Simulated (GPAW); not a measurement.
# CdSe (Cadmoselite): what the settings do to the optical spectrum, part 2 of 2

Settings are changed, step by step, from a base run on CdSe (Cadmoselite). The cell comes from an older database entry, whose edges can differ from later determinations, mostly by under a per cent.

GPAW 26.7.0; DFT, PBE, plane-wave PAW (GPAW data sets), scalar-relativistic, RPA, optical limit.

So far. Step 5 (Scissors of 1.2 eV): ε∞ goes from 8.55 to 6.09, at about the same cost.

The database entry behind the starting cell differs from later determinations by our own check (inner coordinate of an old entry), so it need not match the best structure at ambient conditions.

### Step 6. Scissors of 1.6 eV (continued)

The runs together, line E ∥ x. Table of Im ε, E ∥ x by photon energy; read off at these points:

```
photon energy (eV)  base run  scissors of 1.6 eV
             0.000         0                   0
             0.250     0.424              0.0183
             0.500      1.88              0.0383
             0.683      4.95              0.0553
             0.750      4.48              0.0623
             1.000      1.18              0.0946
             1.250     0.770               0.143
             1.500      1.61               0.231
             1.750      2.39               0.434
             2.000      1.40                1.15
             2.250      1.82                4.64
             2.500      3.25                2.02
             2.750      3.66               0.864
             3.000      2.85                1.11
             3.250      4.34                2.63
             3.500      5.19                1.93
             3.636      6.20                1.36
             3.750      5.83                1.41
             4.000      5.28                3.10
             4.250      6.02                3.47
             4.500      7.62                3.24
             4.562      7.67                2.93
             4.750      6.38                3.76
             5.000      6.63                4.59
             5.250      4.42                6.20
             5.500      4.44                5.49
             5.750      5.34                5.38
             6.000      5.49                7.40
             6.125      6.14                7.72
             6.250      6.61                7.29
             6.500      5.08                6.16
             6.750      4.90                5.95
             7.000      4.76                3.88
             7.250      4.50                5.05
             7.500      4.80                5.59
             7.750      4.77                6.33
             7.847      4.71                6.68
             8.000      4.07                5.80
             8.250      3.28                5.06
             8.500      2.70                4.90
             8.750      2.50                4.52
             9.000      2.35                4.89
             9.250      2.42                4.80
             9.500      2.04                4.62
             9.750      1.76                3.52
            10.000      1.47                3.05
            10.250      1.44                2.52
            10.500      1.35                2.48
            10.750      1.28                2.48
            11.000      1.30                2.21
            11.250      1.41                1.97
            11.500      1.31                1.57
            11.750      1.07                1.49
            12.000     0.916                1.45
            12.250     0.911                1.33
            12.500     0.787                1.31
            12.750     0.759                1.38
            13.000     0.746                1.40
            13.250     0.688                1.21
            13.500     0.754               0.973
            13.750     0.761               0.924
```

ε∞ goes from 8.55 to 5.68, at about the same cost.

### Step 7. Scissors of 2 eV

File df.py:

```python
from gpaw.response.df import DielectricFunction

df = DielectricFunction('full.gpw', frequencies={'type': 'nonlinear', 'domega0': 0.03, 'omega2': 8},
                        ecut=50,
                        eta=0.15,
                        nbands=68,
                        eshift=2.0,
                        txt='df.txt')
for direction in ['x', 'z']:
    df.get_dielectric_function(xc='RPA', direction=direction, filename=f'df_{direction}.csv')
```

Launch:

```sh
$ OMP_NUM_THREADS=1 python df.py
```

It took 34 s on 1 thread of Intel Xeon Platinum 8375C at 2.90GHz (Ice Lake), shared host; peak memory 0.46 GiB.

This step gave:

- electronic dielectric constant ε∞, mean over x, y and z (by symmetry where fewer were run): 5.355

The runs together, line E ∥ x. The Im ε, E ∥ x by photon energy; read off at these points:

```
photon energy (eV)  base run  scissors of 2 eV
             0.000         0                 0
             0.250     0.424            0.0128
             0.500      1.88            0.0264
             0.683      4.95            0.0375
             0.750      4.48            0.0419
             1.000      1.18            0.0607
             1.250     0.770            0.0855
             1.500      1.61             0.121
             1.750      2.39             0.181
             2.000      1.40             0.298
             2.250      1.82             0.611
             2.500      3.25              2.02
             2.750      3.66              4.58
             3.000      2.85              1.27
             3.250      4.34             0.840
             3.500      5.19              1.68
             3.636      6.20              2.64
             3.750      5.83              2.45
             4.000      5.28              1.46
             4.250      6.02              1.88
             4.500      7.62              3.30
             4.562      7.67              3.34
             4.750      6.38              3.71
             5.000      6.63              2.91
             5.250      4.42              4.38
             5.500      4.44              5.25
             5.750      5.34              5.90
             6.000      5.49              5.34
             6.250      6.61              6.08
             6.500      5.08              7.71
             6.548      5.01              7.76
             6.750      4.90              6.46
             7.000      4.76              6.69
             7.250      4.50              4.49
             7.500      4.80              4.48
             7.750      4.77              5.38
             8.000      4.07              5.56
             8.250      3.28              6.65
             8.500      2.70              5.18
             8.750      2.50              4.95
             9.000      2.35              4.82
             9.250      2.42              4.58
             9.500      2.04              4.88
             9.750      1.76              4.87
            10.000      1.47              4.17
            10.250      1.44              3.36
            10.500      1.35              2.77
            10.750      1.28              2.56
            11.000      1.30              2.42
            11.250      1.41              2.49
            11.500      1.31              2.11
            11.750      1.07              1.81
            12.000     0.916              1.52
            12.250     0.911              1.48
            12.500     0.787              1.39
            12.750     0.759              1.32
            13.000     0.746              1.34
            13.250     0.688              1.45
            13.500     0.754              1.35
            13.750     0.761              1.11
```

ε∞ goes from 8.55 to 5.36, at about the same cost.

### Step 8. Runs side by side

Times are for 1 thread of Intel Xeon Platinum 8375C at 2.90GHz (Ice Lake), shared host. The series side by side:

```
no.                       run  electronic dielectric constant ε∞, mean over x, y and z (by symmetry where fewer were run)  time  memory (GiB)
  1  dielectric function, RPA                                                                                       8.547  31 s          0.46
  2        scissors of 0.4 eV                                                                                       7.351  32 s          0.46
  3        scissors of 0.8 eV                                                                                       6.615  32 s          0.46
  4        scissors of 1.2 eV                                                                                       6.090  31 s          0.46
  5        scissors of 1.6 eV                                                                                       5.683  31 s          0.46
  6          scissors of 2 eV                                                                                       5.355  34 s          0.46
```

### Step 9. Summary of results

* electronic dielectric constant ε∞, mean over x, y and z (by symmetry where fewer were run) (RPA): 8.55

**Reading.** ε∞ moves most in “scissors of 2 eV” (-37 %), “scissors of 1.6 eV” (-34 %) and “scissors of 1.2 eV” (-29 %). Local fields change the static value along x from 9.27 to 8.49 (-8 %). Across the runs of step 8 the electronic dielectric constant ε∞, mean over x, y and z (by symmetry where fewer were run) runs from 5.36 (scissors of 2 eV) to 8.55 (dielectric function, RPA). Excitons and phonon-assisted transitions are missing; PBE gaps are as a rule too small, which pulls the onset down and ε∞ up. In this version of GPAW the matrix elements of the optical limit are incomplete, which can lower ε − 1 by up to a tenth where first-row anions or d states rule, and shift it by more in d metals. In the base run the sum runs over mesh points 0.22 Å⁻¹ apart with no interpolation, so peaks are partly noise of the mesh and static values carry its error.

[Machine, clock and banner lines and Python warnings are left out of the logs.]

[Logs are printed without paths, hosts, clocks, repeated set-up lines and the standing remarks that a program may print on its own settings, such as how far it seeks lower states.]

[Hosts, paths, dates, database ids (printed as entryN), source tags and the programs' standing remarks are cut or masked in the printed files.]
